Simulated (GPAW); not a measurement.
# Cost against accuracy in the optics of BP

How far do the settings move the optical read-outs of BP?

Method: DFT, PBE, plane-wave PAW (GPAW data sets), scalar-relativistic, RPA, optical limit, in GPAW 26.7.0.

## Step 1: Set-up

The structure is cubic, space group F-43m (No. 216). The conventional cell has a = 4.538 Å, b = 4.538 Å, c = 4.538 Å, α = 90.00°, β = 90.00°, γ = 90.00°. Nearest to P lie 4 B at 1.97 Å. Nearest to B lie 4 P at 1.97 Å. Farther neighbours are not listed.

As a file:

```cif
data_structure
_symmetry_space_group_name_H-M 'F-43m'
_symmetry_Int_Tables_number 216
_cell_length_a 4.5380
_cell_length_b 4.5380
_cell_length_c 4.5380
_cell_angle_alpha 90.000
_cell_angle_beta 90.000
_cell_angle_gamma 90.000
_cell_volume 93.45
loop_
_atom_site_label
_atom_site_type_symbol
_atom_site_symmetry_multiplicity
_atom_site_Wyckoff_symbol
_atom_site_fract_x
_atom_site_fract_y
_atom_site_fract_z
_atom_site_occupancy
P1 P 4 c 0.25000 0.25000 0.25000 1
B1 B 4 a 0.00000 0.00000 0.00000 1
```

## Step 2: Dielectric function, RPA

Local fields let the induced charge screen the field inside the cell, which as a rule lowers ε, most along directions where the density is uneven.

Contents of df.py:

```python
from gpaw.response.df import DielectricFunction

df = DielectricFunction('full.gpw', frequencies={'type': 'nonlinear', 'domega0': 0.03, 'omega2': 8},
                        ecut=50,
                        eta=0.15,
                        nbands=18,
                        txt='df.txt')
for direction in ['x']:
    df.get_dielectric_function(xc='RPA', direction=direction, filename=f'df_{direction}.csv')
```

Started as:

```
OMP_NUM_THREADS=1 python df.py
```

Numbers of over 12 decimals in the logs are rounded to 6 here.

The program printed:

```text
Using integrator: PointIntegrator
NonLinearFrequencyDescriptor(from 0.000 to 46.898 eV, 457 points)
Nonperiodic BCs:  [False False False]
Using integrator: PointIntegrator
NonLinearFrequencyDescriptor(from 0.000 to 46.898 eV, 457 points)
Nonperiodic BCs:  [False False False]

Calculating chi0 body with:
    Ground state adapter containing:
    Number of spins: 1
    Number of kpoints: 2197
    Number of irreducible kpoints: 84
    Number of completely occupied states: 4
    Number of partially occupied states: 4

    Linear response parametrization:
    q_c: [0.0, 0.0, 0.0]
[...]
Calculating chi0 optical extensions with:
    Ground state adapter containing:
    Number of spins: 1
    Number of kpoints: 2197
    Number of irreducible kpoints: 84
    Number of completely occupied states: 4
    Number of partially occupied states: 4

    Linear response parametrization:
    Number of frequency points: 457
    Planewave cutoff: 50.0
    Number of bands: 18
    Number of planewaves: 15
    Broadening (eta): 0.15
Integrating chi0 head and wings.

Symmetries of q_c:
    Direct symmetries (Uq -> q): 24
    Indirect symmetries (TUq -> q): 24
In total 48 allowed symmetries.

84 groups of equivalent kpoints. 96.176604% reduction.

Integral kind: spectral function wings
```

The job ended after 2.8 s (1 thread of Intel Xeon 6975P-C (Granite Rapids), shared host; peak memory 0.2 GiB).

This step gave:

```
electronic dielectric constant ε∞, mean over x, y and z (by symmetry where fewer were run) : 8.938
main peak of Im epsilon, first axis                                                        : 5.762 eV
```

The Im ε, E ∥ x has structure finer than the step of the table below, so its rows give means over 0.5 eV, whole bins alone (the curve runs from 0 to 14.0 eV). Peaks (eV: height): 5.77: 30.0, 6.60: 23.8.

Values under the direct gap are tails of Lorentzian lines. The Im ε, E ∥ x by photon energy; means over each step:

| photon energy (eV) | Im ε, E ∥ x |
| --- | --- |
| 0.5 | 0.0351 |
| 1.0 | 0.0743 |
| 1.5 | 0.123 |
| 2.0 | 0.193 |
| 2.5 | 0.311 |
| 3.0 | 0.615 |
| 3.5 | 2.14 |
| 4.0 | 4.80 |
| 4.5 | 7.29 |
| 5.0 | 10.7 |
| 5.5 | 22.3 |
| 6.0 | 22.1 |
| 6.5 | 21.0 |
| 7.0 | 14.5 |
| 7.5 | 8.33 |
| 8.0 | 5.52 |
| 8.5 | 5.34 |
| 9.0 | 6.04 |
| 9.5 | 4.68 |
| 10.0 | 3.14 |
| 10.5 | 2.03 |
| 11.0 | 2.14 |
| 11.5 | 2.21 |
| 12.0 | 2.20 |
| 12.5 | 1.59 |
| 13.0 | 1.28 |
| 13.5 | 1.15 |

## Step 3: Scissors of 0.4 eV

The gap is opened by hand; the transitions move up and the static response falls.

Changes to df.py since step 2:

```diff
@@ -6,2 +6,3 @@
                         nbands=18,
+                        eshift=0.4,
                         txt='df.txt')
```

Started as:

```
OMP_NUM_THREADS=1 python df.py
```

The program printed:

```text
Using integrator: PointIntegrator
NonLinearFrequencyDescriptor(from 0.000 to 46.898 eV, 457 points)
Nonperiodic BCs:  [False False False]
Using integrator: PointIntegrator
NonLinearFrequencyDescriptor(from 0.000 to 46.898 eV, 457 points)
Nonperiodic BCs:  [False False False]

Calculating chi0 body with:
    Ground state adapter containing:
    Number of spins: 1
    Number of kpoints: 2197
    Number of irreducible kpoints: 84
    Number of completely occupied states: 4
    Number of partially occupied states: 4

    Linear response parametrization:
    q_c: [0.0, 0.0, 0.0]
[...]
Calculating chi0 optical extensions with:
    Ground state adapter containing:
    Number of spins: 1
    Number of kpoints: 2197
    Number of irreducible kpoints: 84
    Number of completely occupied states: 4
    Number of partially occupied states: 4

    Linear response parametrization:
    Number of frequency points: 457
    Planewave cutoff: 50.0
    Number of bands: 18
    Number of planewaves: 15
    Broadening (eta): 0.15
Integrating chi0 head and wings.

Symmetries of q_c:
    Direct symmetries (Uq -> q): 24
    Indirect symmetries (TUq -> q): 24
In total 48 allowed symmetries.

84 groups of equivalent kpoints. 96.176604% reduction.

Integral kind: spectral function wings
```

Elapsed: 2.9 s, on 1 thread; peak memory 0.2 GiB.

Read-outs, printed or worked out from the files:

```
electronic dielectric constant ε∞, mean over x, y and z (by symmetry where fewer were run) : 8.460
main peak of Im epsilon, first axis                                                        : 6.162 eV
```

The Im ε has structure finer than the step of the table below, so its rows give means over 0.25 eV, whole bins alone (the curve runs from 0 to 14.0 eV). Peaks (eV: height): base run 5.765: 30.0, 6.602: 23.8; scissors of 0.4 eV 6.177: 30.0, 7.041: 23.8.

The runs together. Im ε against photon energy; means over each step:

| photon energy (eV) | base run | scissors of 0.4 eV |
| --- | --- | --- |
| 0.25 | 0.0173 | 0.0139 |
| 0.50 | 0.0350 | 0.0282 |
| 0.75 | 0.0537 | 0.0431 |
| 1.00 | 0.0741 | 0.0591 |
| 1.25 | 0.0967 | 0.0766 |
| 1.50 | 0.123 | 0.0962 |
| 1.75 | 0.154 | 0.119 |
| 2.00 | 0.192 | 0.146 |
| 2.25 | 0.241 | 0.178 |
| 2.50 | 0.307 | 0.219 |
| 2.75 | 0.407 | 0.273 |
| 3.00 | 0.584 | 0.349 |
| 3.25 | 1.04 | 0.470 |
| 3.50 | 1.96 | 0.717 |
| 3.75 | 4.03 | 1.38 |
| 4.00 | 4.80 | 2.61 |
| 4.25 | 5.10 | 4.69 |
| 4.50 | 7.34 | 4.82 |
| 4.75 | 9.24 | 5.61 |
| 5.00 | 10.2 | 8.56 |
| 5.25 | 14.7 | 9.34 |
| 5.50 | 22.2 | 11.6 |
| 5.75 | 28.9 | 17.3 |
| 6.00 | 21.2 | 25.8 |
| 6.25 | 17.4 | 27.4 |
| 6.50 | 21.8 | 18.1 |
| 6.75 | 20.1 | 18.7 |
| 7.00 | 14.1 | 22.9 |
| 7.25 | 11.5 | 17.0 |
| 7.50 | 8.12 | 12.9 |
| 7.75 | 6.03 | 10.3 |
| 8.00 | 5.58 | 6.94 |
| 8.25 | 4.91 | 5.84 |
| 8.50 | 5.31 | 5.33 |
| 8.75 | 6.17 | 4.89 |
| 9.00 | 6.21 | 5.69 |
| 9.25 | 5.27 | 6.40 |
| 9.50 | 4.71 | 5.81 |
| 9.75 | 3.92 | 5.09 |
| 10.00 | 3.11 | 4.41 |
| 10.25 | 2.50 | 3.60 |
| 10.50 | 1.98 | 2.84 |
| 10.75 | 1.88 | 2.30 |
| 11.00 | 2.20 | 1.84 |
| 11.25 | 2.17 | 2.04 |
| 11.50 | 2.20 | 2.21 |
| 11.75 | 2.29 | 2.18 |
| 12.00 | 2.15 | 2.24 |
| 12.25 | 2.07 | 2.28 |
| 12.50 | 1.52 | 2.14 |
| 12.75 | 1.35 | 1.87 |
| 13.00 | 1.29 | 1.40 |
| 13.25 | 1.17 | 1.35 |
| 13.50 | 1.17 | 1.24 |
| 13.75 | 1.10 | 1.17 |

ε∞ goes from 8.94 to 8.46 and the main peak goes from 5.76 to 6.16 eV, at about the same cost.

## Step 4: Scissors of 0.8 eV

A scissors shift moves all empty bands up rigidly, as a cheap stand-in for the quasiparticle correction.

Changes to df.py since step 3:

```diff
@@ -6,3 +6,3 @@
                         nbands=18,
-                        eshift=0.4,
+                        eshift=0.8,
                         txt='df.txt')
```

Started as:

```
OMP_NUM_THREADS=1 python df.py
```

The program printed:

```text
Using integrator: PointIntegrator
NonLinearFrequencyDescriptor(from 0.000 to 46.898 eV, 457 points)
Nonperiodic BCs:  [False False False]
Using integrator: PointIntegrator
NonLinearFrequencyDescriptor(from 0.000 to 46.898 eV, 457 points)
Nonperiodic BCs:  [False False False]

Calculating chi0 body with:
    Ground state adapter containing:
    Number of spins: 1
    Number of kpoints: 2197
    Number of irreducible kpoints: 84
    Number of completely occupied states: 4
    Number of partially occupied states: 4

    Linear response parametrization:
    q_c: [0.0, 0.0, 0.0]
[...]
Calculating chi0 optical extensions with:
    Ground state adapter containing:
    Number of spins: 1
    Number of kpoints: 2197
    Number of irreducible kpoints: 84
    Number of completely occupied states: 4
    Number of partially occupied states: 4

    Linear response parametrization:
    Number of frequency points: 457
    Planewave cutoff: 50.0
    Number of bands: 18
    Number of planewaves: 15
    Broadening (eta): 0.15
Integrating chi0 head and wings.

Symmetries of q_c:
    Direct symmetries (Uq -> q): 24
    Indirect symmetries (TUq -> q): 24
In total 48 allowed symmetries.

84 groups of equivalent kpoints. 96.176604% reduction.

Integral kind: spectral function wings
```

Wall time 2.9 s (1 thread); peak memory 0.2 GiB.

Numbers from this step:

- electronic dielectric constant ε∞, mean over x, y and z (by symmetry where fewer were run): 8.037
- main peak of Im epsilon, first axis: 6.560 eV

The Im ε has structure finer than the step of the table below, so its rows give means over 0.25 eV, whole bins alone (the curve runs from 0 to 14.0 eV). Peaks (eV: height): base run 5.765: 30.0, 6.602: 23.8; scissors of 0.8 eV 6.548: 29.9, 7.438: 23.9.

The runs together. Im ε against photon energy; means over each step:

| photon energy (eV) | base run | scissors of 0.8 eV |
| --- | --- | --- |
| 0.25 | 0.0173 | 0.0115 |
| 0.50 | 0.0350 | 0.0231 |
| 0.75 | 0.0537 | 0.0352 |
| 1.00 | 0.0741 | 0.0481 |
| 1.25 | 0.0967 | 0.0620 |
| 1.50 | 0.123 | 0.0773 |
| 1.75 | 0.154 | 0.0946 |
| 2.00 | 0.192 | 0.114 |
| 2.25 | 0.241 | 0.138 |
| 2.50 | 0.307 | 0.166 |
| 2.75 | 0.407 | 0.201 |
| 3.00 | 0.584 | 0.245 |
| 3.25 | 1.04 | 0.306 |
| 3.50 | 1.96 | 0.396 |
| 3.75 | 4.03 | 0.550 |
| 4.00 | 4.80 | 0.920 |
| 4.25 | 5.10 | 1.74 |
| 4.50 | 7.34 | 3.56 |
| 4.75 | 9.24 | 4.85 |
| 5.00 | 10.2 | 4.98 |
| 5.25 | 14.7 | 6.67 |
| 5.50 | 22.2 | 9.17 |
| 5.75 | 28.9 | 9.78 |
| 6.00 | 21.2 | 13.5 |
| 6.25 | 17.4 | 20.5 |
| 6.50 | 21.8 | 28.4 |
| 6.75 | 20.1 | 23.4 |
| 7.00 | 14.1 | 17.2 |
| 7.25 | 11.5 | 20.9 |
| 7.50 | 8.12 | 21.5 |
| 7.75 | 6.03 | 14.9 |
| 8.00 | 5.58 | 12.0 |
| 8.25 | 4.91 | 8.89 |
| 8.50 | 5.31 | 6.24 |
| 8.75 | 6.17 | 5.71 |
| 9.00 | 6.21 | 5.03 |
| 9.25 | 5.27 | 5.15 |
| 9.50 | 4.71 | 6.03 |
| 9.75 | 3.92 | 6.38 |
| 10.00 | 3.11 | 5.43 |
| 10.25 | 2.50 | 4.86 |
| 10.50 | 1.98 | 4.09 |
| 10.75 | 1.88 | 3.29 |
| 11.00 | 2.20 | 2.61 |
| 11.25 | 2.17 | 2.10 |
| 11.50 | 2.20 | 1.84 |
| 11.75 | 2.29 | 2.17 |
| 12.00 | 2.15 | 2.19 |
| 12.25 | 2.07 | 2.20 |
| 12.50 | 1.52 | 2.29 |
| 12.75 | 1.35 | 2.20 |
| 13.00 | 1.29 | 2.13 |
| 13.25 | 1.17 | 1.63 |
| 13.50 | 1.17 | 1.37 |
| 13.75 | 1.10 | 1.33 |

ε∞ goes from 8.94 to 8.04 and the main peak goes from 5.76 to 6.56 eV, at about the same cost.

## Step 5: Scissors of 1.2 eV

Changes to df.py since step 4:

```diff
@@ -6,3 +6,3 @@
                         nbands=18,
-                        eshift=0.8,
+                        eshift=1.2,
                         txt='df.txt')
```

Started as:

```
OMP_NUM_THREADS=1 python df.py
```

The program printed:

```text
Using integrator: PointIntegrator
NonLinearFrequencyDescriptor(from 0.000 to 46.898 eV, 457 points)
Nonperiodic BCs:  [False False False]
Using integrator: PointIntegrator
NonLinearFrequencyDescriptor(from 0.000 to 46.898 eV, 457 points)
Nonperiodic BCs:  [False False False]

Calculating chi0 body with:
    Ground state adapter containing:
    Number of spins: 1
    Number of kpoints: 2197
    Number of irreducible kpoints: 84
    Number of completely occupied states: 4
    Number of partially occupied states: 4

    Linear response parametrization:
    q_c: [0.0, 0.0, 0.0]
[...]
Calculating chi0 optical extensions with:
    Ground state adapter containing:
    Number of spins: 1
    Number of kpoints: 2197
    Number of irreducible kpoints: 84
    Number of completely occupied states: 4
    Number of partially occupied states: 4

    Linear response parametrization:
    Number of frequency points: 457
    Planewave cutoff: 50.0
    Number of bands: 18
    Number of planewaves: 15
    Broadening (eta): 0.15
Integrating chi0 head and wings.

Symmetries of q_c:
    Direct symmetries (Uq -> q): 24
    Indirect symmetries (TUq -> q): 24
In total 48 allowed symmetries.

84 groups of equivalent kpoints. 96.176604% reduction.

Integral kind: spectral function wings
```

The job ended after 2.8 s (1 thread; peak memory 0.2 GiB).

This step gave:

* electronic dielectric constant ε∞, mean over x, y and z (by symmetry where fewer were run): 7.664
* main peak of Im epsilon, first axis: 6.961 eV

The Im ε has structure finer than the step of the table below, so its rows give means over 0.25 eV, whole bins alone (the curve runs from 0 to 14.0 eV). Peaks (eV: height): base run 5.765: 30.0, 6.602: 23.8; scissors of 1.2 eV 6.985: 29.9, 7.788: 23.8.

The runs together. The Im ε by photon energy; means over each step:

| photon energy (eV) | base run | scissors of 1.2 eV |
| --- | --- | --- |
| 0.25 | 0.0173 | 0.00954 |
| 0.50 | 0.0350 | 0.0192 |
| 0.75 | 0.0537 | 0.0293 |
| 1.00 | 0.0741 | 0.0398 |
| 1.25 | 0.0967 | 0.0511 |
| 1.50 | 0.123 | 0.0633 |
| 1.75 | 0.154 | 0.0769 |
| 2.00 | 0.192 | 0.0922 |
| 2.25 | 0.241 | 0.110 |
| 2.50 | 0.307 | 0.130 |
| 2.75 | 0.407 | 0.155 |
| 3.00 | 0.584 | 0.185 |
| 3.25 | 1.04 | 0.222 |
| 3.50 | 1.96 | 0.273 |
| 3.75 | 4.03 | 0.343 |
| 4.00 | 4.80 | 0.451 |
| 4.25 | 5.10 | 0.657 |
| 4.50 | 7.34 | 1.22 |
| 4.75 | 9.24 | 2.27 |
| 5.00 | 10.2 | 4.43 |
| 5.25 | 14.7 | 4.80 |
| 5.50 | 22.2 | 5.31 |
| 5.75 | 28.9 | 8.01 |
| 6.00 | 21.2 | 9.28 |
| 6.25 | 17.4 | 10.9 |
| 6.50 | 21.8 | 16.0 |
| 6.75 | 20.1 | 24.0 |
| 7.00 | 14.1 | 28.5 |
| 7.25 | 11.5 | 19.5 |
| 7.50 | 8.12 | 18.0 |
| 7.75 | 6.03 | 22.6 |
| 8.00 | 5.58 | 18.6 |
| 8.25 | 4.91 | 13.5 |
| 8.50 | 5.31 | 11.0 |
| 8.75 | 6.17 | 7.52 |
| 9.00 | 6.21 | 5.95 |
| 9.25 | 5.27 | 5.47 |
| 9.50 | 4.71 | 4.89 |
| 9.75 | 3.92 | 5.53 |
| 10.00 | 3.11 | 6.33 |
| 10.25 | 2.50 | 6.05 |
| 10.50 | 1.98 | 5.20 |
| 10.75 | 1.88 | 4.59 |
| 11.00 | 2.20 | 3.77 |
| 11.25 | 2.17 | 2.99 |
| 11.50 | 2.20 | 2.42 |
| 11.75 | 2.29 | 1.91 |
| 12.00 | 2.15 | 1.97 |
| 12.25 | 2.07 | 2.22 |
| 12.50 | 1.52 | 2.19 |
| 12.75 | 1.35 | 2.23 |
| 13.00 | 1.29 | 2.31 |
| 13.25 | 1.17 | 2.16 |
| 13.50 | 1.17 | 1.99 |
| 13.75 | 1.10 | 1.46 |

ε∞ goes from 8.94 to 7.66 and the main peak goes from 5.76 to 6.96 eV, at about the same cost.

(Continued in part 2 of 2.)

[Machine, clock and banner lines and Python warnings are left out of the logs.]

[Logs are printed without paths, hosts, clocks, repeated set-up lines and the standing remarks that a program may print on its own settings, such as how far it seeks lower states.]

[Hosts, paths, dates, database ids (printed as entryN), source tags and the programs' standing remarks are cut or masked in the printed files.]
